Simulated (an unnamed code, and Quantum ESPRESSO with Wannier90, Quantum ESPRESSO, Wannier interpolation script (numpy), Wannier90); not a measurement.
# NbW in the unnamed code and in Quantum ESPRESSO with Wannier90

The same cell of NbW goes through two programs. Which numbers are robust?

Calculated with the unnamed code, and Quantum ESPRESSO with Wannier90; PBE, plane waves, spinors with spin–orbit coupling; Wannier interpolation.

This is a report of a sequence of runs, with most program output left out.

### 1. The structure

It takes space group Cmmm (No. 65, orthorhombic). Conventional cell: a = 3.235 Å, b = 4.547 Å, c = 4.598 Å, α = 90.00°, β = 90.00°, γ = 90.00°. Nb has 4 Nb at 2.79 Å and 4 W at 2.81 Å nearest. Nearest to W lie 4 W at 2.79 Å and 4 Nb at 2.81 Å. Farther neighbours are not listed.

The cell is taken from the Materials Project. The cell comes from a database of computed structures and need not be a phase that has been made.

### 2. The state with spin–orbit coupling, the unnamed code

Without spin–orbit coupling the spin Hall conductivity of a non-magnetic crystal vanishes, so the run uses two-component states. It also sets the energy scale for the windows of the Wannier step. A path through the zone is solved too, as a test for the model.

Input file input.yaml:

```yaml
crystal:
  lattice:
    - [1.61742925, -2.2736268592, 0.0]
    - [1.61742925, 2.2736268592, 0.0]
    - [0.0, 0.0, 4.5984946638]
  atoms:
    - { symbol: Nb, position: [0.0, 0.0, 0.0] }
    - { symbol: W, position: [0.5, 0.5, 0.5] }
kpoints:
  mp_grid: { grid: [8, 8, 5] }
  band_path:
    path:
      - [0.0, 0.0, 0.0]
      - [-0.5, 0.5, 0.0]
      - [-0.3765179691, 0.6234820309, 0.0]
      - [0.3765179691, 0.3765179691, 0.0]
      - [0.0, 0.0, 0.0]
      - [0.0, 0.0, 0.5]
    npoints: 15
scf:
  occupations: { method: fermi_dirac, width: 0.05 }
  n_extra_bands: 27
  max_iter: 120
  lower_state_search: "off"
hamiltonian:
  xc: pbe
  pseudopotentials: { kind: paw_fr, paw: { folder: soft_1 } }
magnetization:
  noncollinear: true
  spin_orbit: true
output:
  write_bands: true
  eigenvalues: true
checkpoint:
  write: ck
```

Launch:

```
> dft run input.yaml --threads 4 --pin off --max-ram 9216MiB --backend cpu --events-out ev --progress --plain --runs-dir out
```

The job ended after 9.1 s (4 threads of Arm Neoverse V2, shared host; peak memory 0.56 GiB; 35 s of CPU time).

Read from the output:

| Property | Result |
| --- | --- |
| Fermi energy | 19.67 eV |

The run, held to time reversal, converged; its Fermi energy lies at 19.67 eV on this program's zero.

### 3. Wannier functions

Hall sums need up to millions of k-points, far too many to solve directly. Wannier functions carry the Hamiltonian from a coarse mesh to any point. States in the frozen window are kept exactly on the mesh, and the wide outer window gives the s and p orbitals states to project on.

Trial orbitals: Nb 5s, Nb 5p, Nb 4d, W 6s, W 6p and W 5d (36 spinor functions). The windows are counted from the Fermi energy of the run before: outer to 37.8 eV above it, frozen to 3.0 eV.

input.yaml, the sections that differ from step 2:

```yaml
kpoints:
  mp_grid: { grid: [8, 8, 5] }
checkpoint:
  read: ck
output:
  wannier:
    kmesh: [5, 5, 3]
    projections:
      - { species: Nb, l: s, shell: 5 }
      - { species: Nb, l: p, shell: 5 }
      - { species: Nb, l: d, shell: 4 }
      - { species: W, l: s, shell: 6 }
      - { species: W, l: p, shell: 6 }
      - { species: W, l: d, shell: 5 }
    seedname: w
    disentanglement: { window: [11.93, 57.43], frozen_window: [11.93, 22.67] }
# crystal, scf, hamiltonian, magnetization: as in step 2
```

It took 24 s on 4 threads; peak memory 0.78 GiB; 84 s of CPU time.

The run wrote the overlaps, projections and energies for the next step.

### 4. Sums over the zone

The spin Berry curvature peaks sharply where spin–orbit coupling splits states near the Fermi energy, so the sum is repeated on finer meshes, and a temperature smooths the occupation step.

A script picks the subspace from the projections, lowers the spread by a short descent, and takes spin and orbital operators from the orthonormalised projections. Pairs of states closer than 0.02 eV are damped in the spin and orbital sums (the key broadening serves the optics alone). Meshes are rounded to multiples of the Wannier mesh, and the results are averaged over the point group, which imposes its zeros and equalities. The tops of the windows are set anew from the energies on the Wannier mesh. The key l_leaves_out drops the listed p shells from the orbital operator. 

Input file berry.in:

```
seed = w
model = projections
fermi_energy = 19.67190
temperature = 100
threads = 4
electrons = 11
meshes = 25 25 15  50 50 30  80 80 48
reduce_mesh = true
outer_window = 11.93 56.08
frozen_window = 11.93 22.67
subspace_iterations = 15
spread_steps = 150
start = atomic
l_leaves_out = 2 5  # p shells of the metals
broadening = 0.1
bands_file = bands.tsv
path = 0 0 0  -0.5 0.5 0  -0.37651797 0.62348203 0  0.37651797 0.37651797 0  0 0 0  0 0 0.5
check_window = 1.5
```

Launch:

```
> python berry.py berry.in
```

Elapsed: 72 s, on 4 threads; peak memory 0.44 GiB; 3.8 min of CPU time.

Counting electrons on the dense mesh moves the Fermi energy by -28 meV from the typed one; the mesh and smearing of the self-consistent run and the miss of the model all enter. All sums of the script use the moved value.

The model follows the run's bands within 1.5 eV of the Fermi energy to 29 meV r.m.s. and 119 meV at worst, inside the 50 and 400 meV that were set as limits.

On the meshes from coarse to fine the spin Hall component z:xy at 100 K reads -616, -616 and -609 (hbar/e) S/cm. The last step changes it by about 1 %, so at the Fermi energy the sum has settled for this model.

T = 100 K, mesh [80, 80, 48]. Table of spin Hall conductivity by shift of the Fermi energy, zero at the neutral filling; values in (hbar/e) S/cm:

```tsv
shift of the Fermi energy (eV)	z:xy	x:yz	y:zx
-1.50	-681	-176	-283
-1.40	-927	-281	-393
-1.30	-984	-399	-568
-1.20	-1159	-654	-800
-1.10	-1085	-838	-1193
-1.00	-442	-659	-669
-0.90	-147	-489	-64.1
-0.80	-147	-504	104
-0.65	-299	-607	133
-0.55	-492	-745	40.5
-0.45	-394	-350	4.1
-0.35	-345	-125	-88.4
-0.25	-383	-179	-252
-0.15	-605	-412	-497
-0.05	-532	-633	-691
0.00	-609	-683	-733
0.05	-694	-684	-801
0.15	-790	-736	-916
0.25	-776	-718	-944
0.35	-610	-634	-865
0.45	-528	-488	-672
0.55	-485	-297	-482
0.65	-542	-441	-594
0.80	-529	-431	-673
0.90	-478	-432	-728
1.00	-416	-420	-752
1.10	-361	-420	-723
1.20	-268	-396	-639
1.30	-48.5	-353	-572
1.40	246	-244	-535
1.50	118	-231	-474
```

### 5. Self-consistent run, Quantum ESPRESSO

The second program starts from the same cell.

Input file scf.in:

```
&control
  calculation = 'scf', prefix = 'w', outdir = './tmp', pseudo_dir = './pseudo'
/
&system
  ibrav = 0, nat = 2, ntyp = 2
  ecutwfc = 70
  occupations = 'smearing', smearing = 'fd', degauss = 0.003675
  nbnd = 55
  noncolin = .true., lspinorb = .true.
/
&electrons
  conv_thr = 1e-09, mixing_beta = 0.4, mixing_mode = 'plain', electron_maxstep = 100
/
CELL_PARAMETERS angstrom
 1.61742925 -2.27362686 0.00000000
 1.61742925 2.27362686 0.00000000
 0.00000000 0.00000000 4.59849466
ATOMIC_SPECIES
 Nb 1.0 Nb.upf
 W 1.0 W.upf
ATOMIC_POSITIONS crystal
 Nb 0.00000000 0.00000000 0.00000000
 W 0.50000000 0.50000000 0.50000000
K_POINTS automatic
 8 8 5 0 0 0
```

Launch:

```
> OMP_NUM_THREADS=1 mpirun -n 4 pw.x -nk 4 -in scf.in > scf.out
```

Read from the output:

```yaml
fermi_energy: 19.84 eV
```

The run, held to time reversal, converged; its Fermi energy lies at 19.84 eV on this program's zero.

### 6. Non-self-consistent run

This interface needs every point of a uniform mesh, without symmetry, and many empty states for the outer window.

Input file nscf.in:

```
&control
  calculation = 'nscf', prefix = 'w', outdir = './tmp', pseudo_dir = './pseudo', verbosity = 'low'
/
&system
  ibrav = 0, nat = 2, ntyp = 2
  ecutwfc = 70
  occupations = 'smearing', smearing = 'fd', degauss = 0.003675
  nbnd = 90
  noncolin = .true., lspinorb = .true.
  nosym = .true., noinv = .true.
/
&electrons
  conv_thr = 1e-09, mixing_beta = 0.4, mixing_mode = 'plain', electron_maxstep = 100, diago_full_acc = .true.
/
CELL_PARAMETERS angstrom
 1.61742925 -2.27362686 0.00000000
 1.61742925 2.27362686 0.00000000
 0.00000000 0.00000000 4.59849466
ATOMIC_SPECIES
 Nb 1.0 Nb.upf
 W 1.0 W.upf
ATOMIC_POSITIONS crystal
 Nb 0.00000000 0.00000000 0.00000000
 W 0.50000000 0.50000000 0.50000000
K_POINTS crystal
75
 0.0000000000 0.0000000000 0.0000000000 0.01333333
 0.0000000000 0.0000000000 0.3333333333 0.01333333
 0.0000000000 0.0000000000 0.6666666667 0.01333333
 ... (the rest of the uniform mesh)
```

Launch:

```
> OMP_NUM_THREADS=1 mpirun -n 4 pw.x -nk 4 -in nscf.in > nscf.out
```

Hardware: 4 MPI ranks.

### 7. The interface to Wannier90

Overlaps between neighbouring points give spreads and the position operator; the spin matrices serve the spin current.

Input file pw2wan.in:

```
&inputpp
  outdir = './tmp', prefix = 'w', seedname = 'w'
  write_mmn = .true., write_amn = .true., write_spn = .true., spn_formatted = .true.
/
```

Launch:

```
> OMP_NUM_THREADS=1 mpirun -n 4 pw2wannier90.x -in pw2wan.in > pw2wannier90.out
```

### 8. Wannier90

Wannier90 first disentangles the subspace, then fixes the gauge.

Input file w.win:

```
num_wann = 36
num_bands = 74
exclude_bands = 1-16
dis_win_max = 60.29
dis_froz_max = 22.84
dis_num_iter = 200
dis_conv_tol = 1e-7
dis_mix_ratio = 0.8
num_iter = 200
conv_tol = 1e-6
conv_window = 4
num_print_cycles = 50
guiding_centres = true
spinors = true
spn_formatted = true
write_u_matrices = true
begin projections
f=0.000000,0.000000,0.000000:s;p;d
f=0.500000,0.500000,0.500000:s;p;d
end projections
begin unit_cell_cart
ang
 1.61742925 -2.27362686 0.00000000
 1.61742925 2.27362686 0.00000000
 0.00000000 0.00000000 4.59849466
end unit_cell_cart
begin atoms_frac
Nb 0.00000000 0.00000000 0.00000000
W 0.50000000 0.50000000 0.50000000
end atoms_frac
mp_grid = 5 5 3
begin kpoints
 0.0000000000 0.0000000000 0.0000000000
 0.0000000000 0.0000000000 0.3333333333
 0.0000000000 0.0000000000 0.6666666667
 ... (the rest of the uniform mesh)
end kpoints
```

Launch:

```
> OMP_NUM_THREADS=1 mpirun -n 4 wannier90.x w > wannier90.out
```

Wannier90's subspace iteration was stopped at its cap, which is common practice; the check of the interpolation is the first test of the model.

Numbers from this step:

| Item | Value |
| --- | --- |
| gauge-invariant spread | 34.01 Å² |
| diagonal spread | 0.01010 Å² |
| off-diagonal spread | 6.327 Å² |
| total spread | 40.35 Å² |

Interpolated by postw90 (geninterp) along a path through the zone, the model misses the run's bands near the Fermi energy by 30 meV r.m.s. (138 meV at most).

### 9. Sums over the zone

The same sums are made on Wannier90's model.

A script takes Wannier90's subspace and gauge as they are, with no iterations of its own, and reads the exact spin matrices. Pairs of states closer than 0.02 eV are damped in the spin and orbital sums (the key broadening serves the optics alone). Meshes are rounded to multiples of the Wannier mesh, and the results are averaged over the point group, which imposes its zeros and equalities. 

Input file berry.in:

```
seed = w
model = wannier90
reduce_mesh = true
fermi_energy = 19.83975
temperature = 100
threads = 4
electrons = 11
meshes = 25 25 15  50 50 30  80 80 48
outer_window = 12.05 60.29
frozen_window = 12.05 22.84
broadening = 0.2
```

Launch:

```
> python berry.py berry.in
```

The job ended after 67 s (4 threads; peak memory 0.45 GiB; 4.3 min of CPU time).

The model follows the run's bands within 1.5 eV of the Fermi energy to 30 meV r.m.s. and 138 meV at worst, inside the 50 and 400 meV that were set as limits.

On the meshes from coarse to fine the spin Hall component z:xy at 100 K reads -643, -610 and -602 (hbar/e) S/cm. The last step changes it by about 1 %, so at the Fermi energy the sum has settled for this model.

### 10. The two chains compared

Potentials: PAW in the unnamed code, norm-conserving in Quantum ESPRESSO. Cutoffs 420 and 952.4 eV, self-consistent meshes 8×8×5 and 8×8×5, smearing 0.05 and 0.05 eV.

```tsv
quantity	unnamed code	Quantum ESPRESSO
spin Hall conductivity ((hbar/e) S/cm)	-609	-602
miss along the path near the Fermi energy, r.m.s. (eV)	0.02857	0.0297
```

The runs together, line z:xy. Table of spin Hall conductivity, z:xy by shift of the Fermi energy, zero at the neutral filling; values in (hbar/e) S/cm:

```tsv
shift of the Fermi energy (eV)	unnamed code	Quantum ESPRESSO
-1.50	-681	-815
-1.40	-927	-1003
-1.30	-984	-916
-1.20	-1159	-1030
-1.10	-1085	-1078
-1.00	-442	-453
-0.90	-147	-116
-0.80	-147	-156
-0.65	-299	-362
-0.55	-492	-491
-0.45	-394	-396
-0.35	-345	-329
-0.25	-383	-374
-0.15	-605	-532
-0.05	-532	-497
0.00	-609	-602
0.05	-694	-679
0.15	-790	-762
0.25	-776	-726
0.35	-610	-547
0.45	-528	-502
0.55	-485	-492
0.65	-542	-545
0.80	-529	-529
0.90	-478	-488
1.00	-416	-437
1.10	-361	-383
1.20	-268	-295
1.30	-48.5	-100
1.40	246	191
1.50	118	168
```

### 11. A check by hand

The volume an atom is 16.91 Å³, and its cube root, d = 2.57 Å, serves as a length scale. One conductance quantum over that length gives (e²/h)/d = 3.874×10⁻⁵ S / 2.57×10⁻⁸ cm = 1507 S/cm. The computed -602 (ħ/e) × S/cm is -0.40 of that. For a sample with a resistivity of 50 μΩ cm (σ = 2×10⁴ S/cm, a value assumed for the example) the spin Hall angle, θ = (2e/ħ) σ_s/σ, would be 2 × -602/20000 = -6.0 %; authors who leave out the factor 2 quote half of that.

### 12. Results

```
spin Hall conductivity, unnamed          : -609 (hbar/e) S/cm
spin Hall conductivity, Quantum ESPRESSO : -602 (hbar/e) S/cm
```

**Reading.** The spin Hall conductivities, -609 and -602, differ by 1.1 % of the larger. Along the transition series the intrinsic spin Hall conductivity tends to be negative up to about seven s and d electrons an atom and positive beyond, following the sign of L·S. This crystal has 5.5, and its sign follows the trend. Over the scan the two curves (z:xy) lie furthest apart at a shift of -1.25 eV (-1091 against -950), which is 12 % of the larger curve's peak. Both models are summed by one script on like meshes, so this tests the states and the Wannier functions, not the sum. The spin operators differ too: projected for the unnamed code, exact for Quantum ESPRESSO. postw90, at 0 K, on coarse meshes and at the typed Fermi energy, gives a spin Hall component z:xy of -583 on 20×20×12; sums at 0 K on such meshes scatter, so these are rough checks. Only the intrinsic part is computed; wherever there are carriers, scattering adds side-jump and skew parts of either sign. The cell comes from a database of computed structures and need not be a phase that has been made.

[Logs and program files are shortened in this print: banners, set-up blocks, solver, clock and traceback lines can be left out without a mark of their own.]

[Logs are printed without paths, hosts, clocks, repeated set-up lines and the standing remarks that a program may print on its own settings, such as how far it seeks lower states.]

[Hosts, paths, dates, database ids (printed as entryN), source tags and the programs' standing remarks are cut or masked in the printed files.]

[Where a cell is said to come from a database of computed structures, the database is the Materials Project.]

[Lattice constants of own cells that a recipe calls measured were typed without a cited source.]

[This study's Quantum ESPRESSO runs used version 7.5.]
